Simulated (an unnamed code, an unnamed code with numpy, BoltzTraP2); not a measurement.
# What limits the mobility in CaS (Oldhamite)

Estimate the carrier mobilities of CaS (Oldhamite) from masses, dielectric constants, phonons and deformation potentials.

Main program and level: unnamed code; DFT PBE, scalar-relativistic, plane waves, PAW.

Report form: the programs' logs are mostly left out.

The database entry behind the starting cell differs from later determinations by our own check (0.1 to 0.3 % short, probably kX units), so it need not match the best structure at ambient conditions.

## Step 1: The starting structure

It takes space group Fm-3m (No. 225, cubic). The conventional cell has a = 5.686 Å, b = 5.686 Å, c = 5.686 Å, α = 90.00°, β = 90.00°, γ = 90.00°. Nearest to Ca lie 6 S at 2.84 Å. Nearest to S lie 6 Ca at 2.84 Å. Farther neighbours and most contacts between anions are not listed.

## Step 2: Run at the given cell

The cell keeps its given size, so that the results do not carry the functional's error in volume. Symmetry or small forces leave the ions in place.

input.yaml reads:

```yaml
crystal:
  lattice:
    - [0.0, 2.843, 2.843]
    - [2.843, 0.0, 2.843]
    - [2.843, 2.843, 0.0]
  atoms:
    - { symbol: Ca, position: [0.0, 0.0, 0.0] }
    - { symbol: S, position: [0.5, 0.5, 0.5] }
kpoints:
  mp_grid: { grid: [8, 8, 8] }
hamiltonian:
  xc: pbe
scf:
  occupations: { method: gaussian, width: 0.02 }
output:
  forces: true
  stress: true
  eigenvalues: true
  populations: true
  write_density: true
  write_potential: true
  elf: true
  volumetric_format: npy
```

On the command line:

```
$ dft run input.yaml --threads 2 --pin off --max-ram 5120MiB --backend cpu --events-out ev --progress --plain --runs-dir out
```

Run time: 0.81 s. Hardware: 2 threads of Intel Xeon Platinum 8259CL at 2.50GHz (Skylake/Cascade Lake), shared host; peak memory 0.36 GiB; 1.4 s of CPU time.

This step gave:

| Property | Result |
| --- | --- |
| free energy | -2723.2605 eV |
| pressure | 0.7954 GPa |
| energy per atom | -1361.6303 eV |
| volume per atom | 22.98 Å³ |
| VBM k | 0, 0, 0 |
| CBM k | 0, -0.5, -0.5 |
| gap on the ground-state mesh | 2.352 eV |
| direct gap on the ground-state mesh | 3.161 eV |

At this level the gap is 2.35 eV on the k-mesh of the self-consistent run, which can miss the band edges.

## Step 3: Curvature at the band edges

The curvature is taken from levels at small steps around each extremum, in 13 directions and at two step lengths.

input.yaml, the sections that differ from step 2:

```yaml
scf:
  occupations: { method: gaussian, width: 0.01 }
  n_extra_bands: 8
output:
  eigenvalues: true
  eigenstates:
    kpoints:
      - [0.0, -0.5, -0.5]
      - [0.0, -0.49638018, -0.49638018]
      - [0.00361982, -0.5, -0.49638018]
      - [0.00361982, -0.49638018, -0.5]
      - [0.002559599, -0.497440401, -0.494880801]
      - [-0.002559599, -0.497440401, -0.5]
      - [0.002559599, -0.494880801, -0.497440401]
      - [-0.002559599, -0.5, -0.497440401]
      [... 98 more points cut here ...]
checkpoint:
  read: start.run
  write: ck
  compress: false
  write_wavefunctions: false
  write_every: 100000
# crystal, kpoints, hamiltonian: as in step 2
```

Wall time 1.7 s (2 threads); peak memory 0.35 GiB.

Numbers from this step:

```
gap                             : 2.352 eV
least direct gap at the extrema : 3.161 eV
```

Principal masses from central differences at 0.008 and 0.03 1/Å; none where several bands meet, where no mass tensor could be fitted or where the gap at the point is too small for a parabola. Band extrema:

| band | point | k1 | k2 | k3 | valleys in the zone | degeneracy | E - E_VBM (eV) | direct gap there (eV) | m1 (m_e) | m2 (m_e) | m3 (m_e) | DOS mass of one valley (m_e) | conductivity mass (m_e) | non-parabolicity (1/eV) |
| --- | --- | --- | --- | --- | --- | --- | --- | --- | --- | --- | --- | --- | --- | --- |
| conduction | X | 0 | -0.5 | -0.5 | 3 | 1 | 2.352 | 3.161 | 0.31 | 0.31 | 1.42 | 0.516 | 0.42 | - |
| valence | Γ | 0 | 0 | 0 | 1 | 3 | 0 | 4.163 | - | - | - | - | - | - |

The refined gap is 2.352 eV, within a few meV of the value on the ground-state mesh. The valence top is threefold here, which spin–orbit coupling would split.

## Step 4: Deformation potentials

Levels of different cells share no zero. Differences between bands need none; single edges are taken against the potential at the nuclei and a deep semicore band.

This step: DFT PBE, scalar-relativistic, plane waves, PAW (unnamed code with numpy post-processing).

This step gave:

```
bulk modulus                            : 60.3 GPa
conduction volume potential             : 5.814 eV, from the deepest semicore band
valence volume potential                : 3.546 eV, from the deepest semicore band
C11                                     : 131.3 GPa
C12                                     : 24.8 GPa
C44                                     : 33.8 GPa
shear deformation potential b           : -0.252 eV (Bir-Pikus, valence band at Γ)
shear deformation potential d           : -2.972 eV (Bir-Pikus, valence band at Γ)
Ξu of the X valleys                     : 0.549 eV, Herring-Vogt Xi_u of that conduction valley
volume deformation potential of the gap : 2.268 eV, dE_gap/dlnV
pressure coefficient of the gap         : -37.6 meV/GPa
```

Central differences at +-0.005; hydro per unit volume strain; trig: xy = yz = xz; mean over a degenerate set; potential at the nuclei: smooth potential under a Gaussian of 0.2 Å, mean over atoms; neither reference gives absolute potentials. Deformation, by row:

| strain | band | point | kx (Å⁻¹) | ky (Å⁻¹) | kz (Å⁻¹) | dE/d(strain), from the electrostatic potential at the nuclei (eV) | the same from the deepest semicore band (eV) | lowest branch less the mean (eV) | highest branch less the mean (eV) |
| --- | --- | --- | --- | --- | --- | --- | --- | --- | --- |
| hydro | conduction | X | -1.105 | 0 | 0 | 4.16 | 5.814 | - | - |
| hydro | valence | Γ | 0 | 0 | 0 | 1.892 | 3.546 | 0 | 0 |
| zz | conduction | X | -1.105 | 0 | 0 | 3.986 | 5.625 | - | - |
| zz | conduction | X | 0 | 0 | -1.105 | 4.534 | 6.174 | - | - |
| zz | valence | Γ | 0 | 0 | 0 | 1.888 | 3.528 | -0.504 | 0.252 |
| trig | conduction | X | -1.105 | 0 | 0 | -0.005 | -0.002 | - | - |
| trig | valence | Γ | 0 | 0 | 0 | 0.001 | 0.005 | -10.3 | 5.148 |

One per cent more volume, by uniform scaling, moves the gap of 2.35 eV by +23 meV.

## Step 5: Linear response at Γ

The response to fields and displacements at Γ gives ε∞, the Born charges and the optical modes.

This step: DFT PBE, scalar-relativistic, plane waves, PAW (unnamed code).

input.yaml, the sections that differ from step 3:

```yaml
scf:
  occupations: { method: fixed }
output:
  eigenvalues: true
phonons:
  method: dfpt
  dielectric: true
  rigid_motions: translations
# crystal, kpoints, hamiltonian: as in step 3
# checkpoint: removed
```

The job ended after 16 s (2 threads; peak memory 0.5 GiB).

Numbers from this step:

```yaml
gamma_frequencies: 0, 0, 0, 221.6, 221.6, 221.6 cm⁻¹ (negative: imaginary), no LO-TO term
point_group: m-3m
```

ε∞:

```
5.02 0.00 0.00
0.00 5.02 0.00
0.00 0.00 5.02
```

ε₀ (ions relaxed, fixed cell):

```
11.84  0.00  0.00
 0.00 11.84  0.00
 0.00  0.00 11.84
```

Born charge (rows field, columns displacement) (e), principal values of the symmetric part by kind of site:

| atom | atoms with these values | low | middle | high | mean |
| --- | --- | --- | --- | --- | --- |
| Ca1 | 1 | 2.36 | 2.36 | 2.36 | 2.36 |
| S2 | 1 | -2.36 | -2.36 | -2.36 | -2.36 |

In full for Ca1:

```
2.36 0.00 0.00
0.00 2.36 0.00
0.00 0.00 2.36
```

Transverse modes. Infrared lines, with heights relative to the strongest:

| position (cm⁻¹) | label | IR intensity ((D/A)^2/amu), degenerate modes summed, relative |
| --- | --- | --- |
| 222 | T1u | 100 |

No LO-TO term; unit eigenvectors of the mass-weighted matrix. Modes at Γ, with each element's share of the kinetic energy:

| mode | frequency (cm⁻¹) | symmetry | Ca % | S % |
| --- | --- | --- | --- | --- |
| 1 | 0.0 | T1u | 56 | 44 |
| 2 | 0.0 | T1u | 56 | 44 |
| 3 | 0.0 | T1u | 56 | 44 |
| 4 | 221.6 | T1u | 44 | 56 |
| 5 | 221.6 | T1u | 44 | 56 |
| 6 | 221.6 | T1u | 44 | 56 |

Displacements in mode 4 (221.6 cm⁻¹), the largest set to 1:
```
Ca1  0.00  0.00 -0.80
S2   0.00  0.00  1.00
```

The ions raise the dielectric constant from 5.02 to 11.8, as means over the axes. At Γ itself the modes leave out the LO-TO term; with it the longitudinal polar modes lie above their transverse partners.

## Step 6: Models fed with these numbers

The masses and dielectric data now enter closed formulas: Feynman's polaron for polar coupling, and, with the potentials and the stiffness, relaxation times for acoustic, polar and impurity scattering.

This step: DFT PBE, scalar-relativistic, plane waves, PAW (unnamed code with numpy post-processing).

This step gave:

```yaml
electron_hydrogenic_level: 40.7 meV, effective-mass donor or acceptor, conductivity mass and static constant
electron_bohr_radius: 14.9 Å
hole_hydrogenic_level: 84.2 meV, effective-mass donor or acceptor, conductivity mass and static constant
hole_bohr_radius: 7.22 Å
froehlich_estimate_of_the_gap_shift: -141 meV, zero-point, weak-coupling estimate
wannier_exciton_binding: 153, 27.4 meV, with eps_inf and with eps_static
```

Parabolic valleys; elastic rates added, polar scattering with in-scattering (Rode's ladder). Holes at 300 K, model:

| n = N_ionised (cm^-3) | mobility (cm²/Vs) | \|S\| (uV/K) | conductivity (S/cm) | power factor (uW/cm K²) |
| --- | --- | --- | --- | --- |
| 1.00e15 | 31.5 | 1111 | 0.00504 | 0.00623 |
| 1.00e16 | 31.3 | 913 | 0.0502 | 0.0419 |
| 1.00e17 | 30.4 | 717 | 0.487 | 0.25 |
| 1.00e18 | 27 | 525 | 4.32 | 1.19 |
| 1.00e19 | 21.7 | 339 | 34.7 | 3.98 |
| 1.00e20 | 18.7 | 163 | 300 | 7.93 |

Isotropic Froehlich model, one effective LO mode; binding, v, w, mass and radius near 0 K, while the mobility takes v and w at 300 K. Polarons, by row:

| carrier | Froehlich alpha | alpha hw (meV) | Feynman binding energy (meV) | v | w | model mass v²/w² (band masses) | radius (Å) | Hellwarth mobility at 300 K (cm²/Vs) |
| --- | --- | --- | --- | --- | --- | --- | --- | --- |
| electron | 1.48 | 62.5 | 64.1 | 3.12 | 2.75 | 1.29 | 27.3 | 45.3 |
| hole | 1.86 | 78.5 | 80.9 | 3.18 | 2.69 | 1.39 | 19.3 | 16 |

300 K, model. Mobility, hole, mobility against carriers:

| carriers (cm^-3) | mobility, hole, mobility (cm²/Vs) |
| --- | --- |
| 1.0e15 | 31.5 |
| 1.0e16 | 31.3 |
| 1.0e17 | 30.4 |
| 1.0e18 | 27 |
| 1.0e19 | 21.7 |
| 1.0e20 | 18.7 |

Models at n = N_ionised = 1e16 cm^-3; no intervalley or optical deformation scattering. The electron mobility, Hellwarth polaron by temperature:

| temperature (K) | electron mobility, Hellwarth polaron (cm²/Vs) |
| --- | --- |
| 100 | 577 |
| 150 | 155 |
| 200 | 82.8 |
| 300 | 45.3 |
| 400 | 33.6 |
| 500 | 28 |
| 700 | 22.3 |

Models at n = N_ionised = 1e16 cm^-3; no intervalley or optical deformation scattering. Hole mobility against temperature; values in cm²/Vs:

| temperature (K) | Hellwarth polaron | acoustic | polar optical | impurity | total |
| --- | --- | --- | --- | --- | --- |
| 100 | 203 | 4590 | 1320 | 7670 | 778 |
| 150 | 54.4 | 2500 | 228 | 12500 | 195 |
| 200 | 29.1 | 1620 | 88.4 | 17700 | 81.4 |
| 300 | 16 | 883 | 32.8 | 29400 | 31.3 |
| 400 | 12 | 574 | 20.2 | 42400 | 19.4 |
| 500 | 10 | 411 | 15.3 | 56500 | 14.7 |
| 700 | 8.05 | 248 | 11.3 | 87300 | 10.7 |

Formulas: α = (e²/4πε₀ħ)(1/ε∞ − 1/ε₀)√(m/2ħω) with the density-of-states mass of one valley; Feynman's variational v and w at temperature (Ōsaka), with Hellwarth's mobility on the conductivity mass; acoustic rate ∝ D² kT g(E)/C; Brooks–Herring impurities; elastic rates added at each energy, and the polar term solved with its in-scattering on Rode's ladder of energies E ± ħω; hydrogenic level 13.6 eV · m/ε₀² on the conductivity mass. The relaxation-time rows were computed again from the same inputs, since a first pass had left out the in-scattering and read low.

The models took:

| Quantity | Value |
| --- | --- |
| masses from | DFT PBE, scalar-relativistic, plane waves, PAW  |
| coupling from | DFT PBE, scalar-relativistic, plane waves, PAW  |
| ε∞ | 5.016  |
| ε static | 11.84  |
| LO energy | 42.22 meV, effective (Hellwarth-Biaggio B) |
| longitudinal modulus | 115.7 GPa |
| potential reference | deepest semicore band  |
| electron DOS mass | 0.516 m_e, one valley and band |
| electron conductivity mass | 0.42 m_e |
| electron valleys or bands | 3  |
| hole DOS mass | 0.812 m_e, one valley and band |
| hole conductivity mass | 0.868 m_e |
| hole valleys or bands | 3  |
| hole deformation potential | 3.55 eV (0.5 at least) |

## Step 7: Results

| Item | Value |
| --- | --- |
| electron polaron | α = 1.48, binding 64.1 meV, Hellwarth mobility (polar modes) 45.3 cm²/Vs at 300 K |
| hole polaron | α = 1.86, binding 80.9 meV, Hellwarth mobility (polar modes) 16 cm²/Vs at 300 K |
| hole mobility, model, 300 K, 1e17 cm⁻³ | 30.4 cm²/Vs |
| electron hydrogenic level | 40.7 meV, effective-mass donor or acceptor, conductivity mass and static constant |
| electron bohr radius | 14.9 Å |
| hole hydrogenic level | 84.2 meV, effective-mass donor or acceptor, conductivity mass and static constant |
| hole bohr radius | 7.22 Å |
| Fröhlich estimate of the gap shift | -141 meV, zero-point, weak-coupling estimate |
| Wannier exciton binding | 153, 27.4 meV, with eps_inf and with eps_static |

**Reading.** The relaxation-time mobilities include in-scattering, computed again from the inputs after a first pass without it. Both carriers couple with intermediate strength, and form large polarons of raised mass. No relaxation-time mobility is given for the electron: the model takes no shear part into its acoustic potential for this edge. The continuum model cannot tell whether a carrier traps itself on a few atoms, as holes do in many halides and oxides. Two models stand side by side: the polaron model dresses the carrier and counts polar modes alone, while the relaxation-time model keeps the bare mass and adds acoustic and impurity scattering, so their mobilities need not agree. Hellwarth's formula also reads low where kT is well under the phonon energy, by about 3kT/2ħω. For holes at 300 K and 1e16 cm⁻³ the polar optical scattering limits the model's mobility. These are closed-form models on parabolic, isotropic bands, good for trends. They leave out intervalley, optical deformation and piezoelectric scattering, so where polar coupling is weak the mobilities can be several times too high, for holes up to ten times. Semilocal functionals usually give gaps that are too small, and light masses that are too light along with them. Without spin–orbit coupling the valence top is threefold; the coupling would split off one band and change the heavy-hole masses.

[Launcher and loader lines and one remark on files are left out of these logs.]

[Logs are printed without paths, hosts, clocks, repeated set-up lines and the standing remarks that a program may print on its own settings, such as how far it seeks lower states.]

[Hosts, paths, dates, database ids (printed as entryN), source tags and the programs' standing remarks are cut or masked in the printed files.]
